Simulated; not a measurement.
# Charge state 0 of V_C (C site 1) in SiC (F-43m), part 2 of 2

Wanted: the geometry of V_C (C site 1) at charge 0 in SiC (F-43m), and the states that it brings. We take a cell of 64 host atoms with 1 C taken out.

Plane-wave PAW DFT, PBE; relaxation and single points of a defect supercell.

So far: The starting structure; Relaxation, PBE.

**3. Single point on the relaxed structure**

Level of this step: plane-wave PAW DFT, PBE; single point of a neutral defect supercell on the structure relaxed with PBE.

The relaxed structure is kept and the sampling changed to a 2×2×2 shifted mesh. This run also reports how far each state near the gap is spread.

The sampling is now a 2×2×2 shifted mesh.

q0.point/input.yaml

```yaml
crystal:
  checkpoint: "../q0.relax_smeared.run"
  host: checkpoint
basis:
  ecutwfc: 420
  xc_grid: 2
hamiltonian:
  xc: pbe
kpoints:
  mp_grid: { grid: [2, 2, 2], shift: [0.5, 0.5, 0.5] }
scf:
  occupations: { method: fermi_dirac, width: 0.01 }
  max_iter: 60
output:
  forces: true
  eigenvalues: true
  charged_corrections:
    epsilon: 7.0
    static_epsilon: 10.39
    defect_position: [0.375, 0.375, 0.375]
  eigenstates: { localisation: true }
  populations: true
  band_densities: [{ bands: [v1, v1] }, { bands: [c1, c1] }]
  write_density: true
  write_potential: true
  volumetric_format: npy
checkpoint:
  read: "../q0.relax_smeared.run"
  write: "../q0.point.run"
  compress: false
  write_wavefunctions: false
  write_every: 100000
```

The run is started by

```sh
> dft run input.yaml --threads 4 --pin off --max-ram 9420MiB --backend cpu --events-out ev --progress --plain --runs-dir out
```

Numbers of over 12 decimals in the logs are rounded to 6 here.

Output:

```text
[...]
crystal.checkpoint: the structure is that of <dir>, a `relax` run, at its step 9: its result, under pbe at a charge of 0 e; 63 atoms read, 0 with a starting moment; crystal.structure_sha256 for this input is
[...]
Crystal: 63 atoms, lattice volume = 672.097 Å³
Basis set: ecut = 420 eV, 13205 PW (Γ), exchange–correlation on 120×120×120 points (8 copies of the dense FFT grid, shifted against one another)
Bands: 189, of which v1, the nominal top of the filled ones, is band 126 counted from 1 (125 counted from 0)
Symmetry: 1 space group operations
[...]
k-points: 4 of 8 (time reversal used)
[...]
iter 1 solved again at ethr=8.84e-4 eV; its pass at ethr=3.10e-3 eV (dr2=2.23e0 eV) is discarded
[...]
SCF iter   8: F=-28133.120668 eV  HF=-28133.120668 eV  |F-HF|=4.77e-9  |Δ(HF+E_count)|=   2.01e-8  Δρ=1.93e-6  dr2=2.39e-8  ethr=3.97e-11  ⟨swp⟩=15.2  Hψ=6334  notcnv=0
SCF 1 converged in 8 iterations: F = -28133.120668 eV  dr2 = 2.39e-8
[...]
SCF converged after 8 iterations
Free energy (F): -28133.120668 eV
[...]
Internal energy: -28133.120634 eV  (E = F + TS)
E sigma→0 (E₀):  -28133.120651 eV
Entropy (-TS):   -0.000034 eV (-0.001 meV/atom)
Fermi energy:    11.177733 eV
[...]
--- Forces (eV/Å), atoms counted from 1 ---
  atom   1  Si     0.58608537     0.58121571     0.12606234
  atom   2  Si     0.82840799    -0.44242325    -0.13620598
  [... 8 atoms left out ...]
  atom  11  Si     0.35988925    -0.36479912    -0.57142252
  [... 2 atoms left out ...]
  atom  14  C     -0.06499097     0.53981043     0.32287599
  [... 3 atoms left out ...]
  atom  18  Si     0.36329943     0.36802917     0.57045664
  [... 11 atoms left out ...]
  atom  30  C      0.06348653     0.54391200    -0.32332574
  [... 2 atoms left out ...]
  atom  33  Si    -0.36107234     0.36507571    -0.57509730
  [... 2 atoms left out ...]
  atom  36  C      0.54195181    -0.06416926     0.32799254
  atom  37  C      0.40479715    -0.40491690     0.06091198
  [... 7 atoms left out ...]
  atom  45  C      0.40364279     0.40331628    -0.05855864
  [... 6 atoms left out ...]
  atom  52  C      0.54293153     0.06512362    -0.32497961
  [... 3 atoms left out ...]
  atom  56  Si    -0.36090899    -0.36734556     0.57055355
  [... 7 atoms left out ...]
  max |Σ_I F_I| component: 1.70e-6 eV/Å
--- Band table (eV) ---
[...]
[... further k-points left out ...]
--- Löwdin populations: 63 sites ---
  site symbol       q [e]
     0     Si      2.9551
     1     Si      2.9451
  [... 8 atoms left out ...]
    10     Si      3.2107
  [... 2 atoms left out ...]
    13      C      4.9483
  [... 3 atoms left out ...]
    17     Si      3.2099
  [... 11 atoms left out ...]
    29      C      4.9483
  [... 2 atoms left out ...]
    32     Si      3.2100
  [... 2 atoms left out ...]
    35      C      4.9481
    36      C      4.9382
  [... 7 atoms left out ...]
    44      C      4.9383
  [... 6 atoms left out ...]
    51      C      4.9481
  [... 3 atoms left out ...]
    55     Si      3.2102
  [... 7 atoms left out ...]
  spilling = 0.010112 (of n_electrons = 252.000000)
--- Band densities, each state counted as filled ---
  window                                       electrons  max residual (eV)  cut levels
  bands: [v1, v1]                               2.000000             2.4e-9           0
  bands: [c1, c1]                               2.000000             1.1e-5           0
```

Run time: 28 s. Hardware: 4 threads of Arm Neoverse V2, shared host; peak memory 2.4 GiB; 1.8 min of CPU time.

In the SCF lines HF is the Harris–Foulkes energy and dr2 the Hartree energy of the density residual, in eV; the loop may stop once dr2 is under the threshold and the program's other checks hold. Hψ counts applications of the Hamiltonian.

Under PBE at a 2×2×2 shifted mesh the largest force component on this structure is 0.83 eV/Å, so it isn't at rest in these settings.

States next to the filling edge at the first k-point, on the run's own zero (eigenstates.tsv). The participation number counts the atoms that a state is spread over, of 63; bands count from 0.

| spin | band | energy (eV) | occupation | participation | largest share on | share |
| --- | --- | --- | --- | --- | --- | --- |
| both | 120 | 8.363 | 2.00 | 34.7 | C63 | 0.07 |
| both | 121 | 8.522 | 2.00 | 42.7 | C29 | 0.04 |
| both | 122 | 8.782 | 2.00 | 43.3 | C5 | 0.04 |
| both | 123 | 8.786 | 2.00 | 40.6 | C6 | 0.05 |
| both | 124 | 8.832 | 2.00 | 20.4 | Si11 | 0.10 |
| both | 125 | 11.084 | 2.00 | 16.2 | Si56 | 0.21 |
| both | 126 | 11.272 | 0.00 | 52.6 | Si18 | 0.05 |
| both | 127 | 11.464 | 0.00 | 51.0 | Si11 | 0.05 |
| both | 128 | 11.740 | 0.00 | 14.2 | Si18 | 0.21 |
| both | 129 | 11.808 | 0.00 | 13.9 | Si33 | 0.17 |
| both | 130 | 11.844 | 0.00 | 38.9 | Si56 | 0.08 |

Under PBE at the first k-point of a 2×2×2 shifted mesh, the highest filled state is spread over 16 of 63 atoms, and the lowest empty one, 0.19 eV above it, is spread over 53 of 63 atoms.

Löwdin populations of the atoms near the centre, and their excess over far atoms of the same element, which can also hold differences between inequivalent host sites (the log counts sites from 0):

| atom | distance from the centre (Å) | electrons | excess |
| --- | --- | --- | --- |
| Si56 | 2.02 | 3.210 | 0.248 |
| Si33 | 2.02 | 3.210 | 0.248 |
| Si11 | 2.02 | 3.211 | 0.249 |
| Si18 | 2.03 | 3.210 | 0.248 |
| C52 | 3.09 | 4.948 | -0.025 |
| C36 | 3.09 | 4.948 | -0.024 |
| C45 | 3.09 | 4.938 | -0.034 |
| C30 | 3.09 | 4.948 | -0.024 |

Smooth density of the highest filled band in the ac plane at fractional y = 0.375, through the centre, with atoms of C within 0.45 Å of it.

Values in units of 1e-2 Å⁻³, 13 rows by 16 columns, each cell a mean:
```
0.3 0.3 0.1 0.0 0.0 0.2 0.2 0.1 0.0 0.1 0.3 0.4 0.2 0.4 0.5 0.3
0.1 0.1 0.1 0.0 0.1 0.4 0.4 0.2 0.0 0.0 0.1 0.1 0.2 1.0 1.2 0.4
0.3 0.3 0.1 0.0 0.0 0.1 0.2 0.1 0.0 0.1 0.3 0.4 0.2 0.4 0.5 0.3
0.8 0.8 0.2 0.1 0.0 0.0 0.0 0.0 0.1 0.1 0.6 0.9 0.5 0.2 0.1 0.4
0.5 1.0 0.9 0.4 0.1 0.2 0.3 0.1 0.2 0.8 1.1 0.7 0.4 0.2 0.1 0.3
0.1 0.3 0.9 0.3 0.6 1.0 1.1 0.8 0.3 0.7 0.6 0.1 0.1 0.0 0.0 0.0
0.0 0.1 0.2 0.8 1.8 1.6 1.5 1.8 1.2 0.4 0.1 0.0 0.0 0.1 0.1 0.0
0.0 0.1 0.5 1.3 1.6 0.9 0.7 1.4 1.6 0.8 0.2 0.0 0.1 0.3 0.4 0.1
0.0 0.1 0.5 1.3 1.6 0.9 0.7 1.4 1.6 0.8 0.2 0.0 0.1 0.3 0.3 0.1
0.0 0.1 0.2 0.8 1.7 1.6 1.5 1.8 1.2 0.3 0.1 0.0 0.0 0.1 0.1 0.0
0.1 0.3 0.9 0.3 0.6 1.0 1.0 0.8 0.3 0.8 0.6 0.1 0.1 0.0 0.0 0.1
0.6 1.0 0.9 0.4 0.1 0.2 0.3 0.1 0.2 0.7 1.1 0.7 0.4 0.2 0.1 0.3
0.8 0.8 0.2 0.1 0.0 0.0 0.0 0.0 0.0 0.1 0.6 0.9 0.5 0.1 0.1 0.4
```
Columns run along a (8.8 Å), rows up along c (8.8 Å). Atoms in or near the plane, at fractional coordinates: C at (0.12, 0.13), C at (0.12, 0.62), C at (0.37, 0.87), C at (0.62, 0.13), C at (0.87, 0.37), C at (0.62, 0.62), C at (0.87, 0.87).

Smooth density of the lowest empty band in the ac plane at fractional y = 0.375, through the centre, with atoms of C within 0.45 Å of it.

Ten steps, logarithmic in the rise over the least value, from '0' (0.03 × 1e-2 Å⁻³) to '9' (1.04 × 1e-2 Å⁻³), each cell a mean:
```
8876666655566666788765467
8888776543456778888630026
7888876445445788888604404
7888876544446788888622305
8887776554456777888752246
8765556666666554577876678
7445535677775355436888888
5589953688874489864788887
3799963788874599984688887
3799955889986489984578886
4578657999998657864677776
5312579999999862125666666
6666899988899987666665556
6778999876789998877644445
6788999852579999887544535
7788999864689998877644445
6777899987899988776654456
6544689999999975345666666
4355468999999745544677776
3799856899987479974578876
3799964789875599984588886
4689963688874599974688987
6468744678775368745788888
7643345677766433357887788
```
Columns run along a (8.8 Å), rows up along c (8.8 Å). Atoms in or near the plane, at fractional coordinates: C at (0.12, 0.13), C at (0.12, 0.62), C at (0.37, 0.87), C at (0.62, 0.13), C at (0.87, 0.37), C at (0.62, 0.62), C at (0.87, 0.87).

Valence density in the ac plane at fractional y = 0.375, through the centre, with atoms of C within 0.45 Å of it. It is the smooth field of the valence electrons, not physical close to the nuclei.

Values in e/Å³, 13 rows by 16 columns, each cell a mean:
```
0.2 0.1 0.1 0.2 0.4 0.9 1.0 0.6 0.2 0.1 0.1 0.2 0.4 0.9 1.0 0.6
0.2 0.1 0.1 0.2 0.6 1.5 1.7 0.9 0.2 0.1 0.1 0.2 0.6 1.5 1.7 0.9
0.2 0.2 0.2 0.2 0.4 0.8 0.9 0.5 0.2 0.2 0.2 0.2 0.4 0.8 0.9 0.5
0.3 0.6 0.7 0.4 0.2 0.2 0.2 0.2 0.3 0.6 0.7 0.4 0.2 0.2 0.2 0.2
0.5 1.4 1.6 0.8 0.2 0.1 0.1 0.2 0.6 1.5 1.6 0.8 0.2 0.1 0.1 0.2
0.5 1.1 1.2 0.6 0.2 0.1 0.1 0.2 0.5 1.1 1.2 0.6 0.2 0.1 0.1 0.2
0.3 0.3 0.3 0.3 0.2 0.1 0.1 0.2 0.2 0.3 0.3 0.3 0.3 0.4 0.5 0.3
0.2 0.1 0.1 0.1 0.1 0.1 0.1 0.1 0.1 0.1 0.1 0.2 0.5 1.3 1.5 0.8
0.2 0.1 0.1 0.1 0.1 0.1 0.1 0.1 0.1 0.1 0.1 0.2 0.5 1.3 1.5 0.8
0.3 0.3 0.3 0.3 0.2 0.1 0.1 0.2 0.2 0.3 0.3 0.3 0.3 0.4 0.5 0.3
0.5 1.1 1.3 0.7 0.2 0.1 0.1 0.2 0.5 1.1 1.3 0.7 0.2 0.1 0.1 0.2
0.5 1.4 1.6 0.8 0.2 0.1 0.1 0.2 0.5 1.4 1.6 0.8 0.2 0.1 0.1 0.2
0.3 0.6 0.7 0.4 0.2 0.2 0.2 0.2 0.3 0.6 0.6 0.4 0.2 0.2 0.2 0.2
```
Columns run along a (8.8 Å), rows up along c (8.8 Å). Atoms in or near the plane, at fractional coordinates: C at (0.12, 0.13), C at (0.12, 0.62), C at (0.37, 0.87), C at (0.62, 0.13), C at (0.87, 0.37), C at (0.62, 0.62), C at (0.87, 0.87).

From the caveats of place-levels on the PBE run of this state at a 2×2×2 shifted mesh, each cut to its opening words:

- charge 0: a band-filling correction moves a carrier to the host's band edge, which changes its energy by -0.406 eV
- charge 0: its displacements don't fall off away from the defect: farther atoms stand 0.021 Å off the host's places

**4. Outcome**

- charge: 0
- total moment: none, the run has no spin polarisation
- energy gained in the first finished relaxation of this state as set up: 2.26 eV, from the randomly displaced start
- largest displacement from the ideal sites: 0.13 Å
- atoms nearest to the centre: Si 2.02, Si 2.02, Si 2.02, Si 2.03, C 3.09, C 3.09, C 3.09, C 3.09, C 3.09, C 3.09, C 3.09, C 3.09, C 3.09, C 3.09 Å
- highest filled state at the first k-point: spread over 16 of 63 atoms
- lowest empty state at the first k-point: 0.19 eV above it, spread over 53 of 63 atoms

**Reading.** At charge 0 the cell relaxes by 2.26 eV from its start (a figure that depends in part on that start) in its first finished relaxation; after the last one (PBE) atoms stand up to 0.13 Å from the ideal sites; at the first k-point the highest filled state is spread over 16 of 63 atoms and the lowest empty one lies 0.19 eV above it. place-levels (PBE) holds charge 0 at 0 μB (lowest) and 2 μB (0.04 eV over the lowest), and puts (+1/0) at 1.53 eV (with band filling) above the valence top, with a gap of 1.37 eV. The energy fell by 2.260 eV from the randomly displaced start; against the sites as typed, Si18 ends farthest off, by 0.13 Å, once the mean shift is taken out. Under PBE at a 2×2×2 shifted mesh, the place-levels run that reads this state adds a band-filling term of -0.41 eV, which it does where it finds carriers beyond a band edge of the host. Limits: the images are only 8.8 Å apart; PBE makes the gap too small and tends to spread out bound carriers; force components of up to 0.83 eV/Å remain in a run at the final settings.

[Logs are printed without paths, hosts, clocks, repeated set-up lines and the standing remarks that a program may print on its own settings, such as how far it seeks lower states.]

[Hosts, paths, dates, database ids (printed as entryN), source tags and the programs' standing remarks are cut or masked in the printed files.]

[A defect's name tells the site on which it was built; relaxed atoms can leave that site.]

[For some hosts the program warned that the k-mesh of the response run may be too coarse for force constants and the static dielectric constant; such warnings are not shown here.]
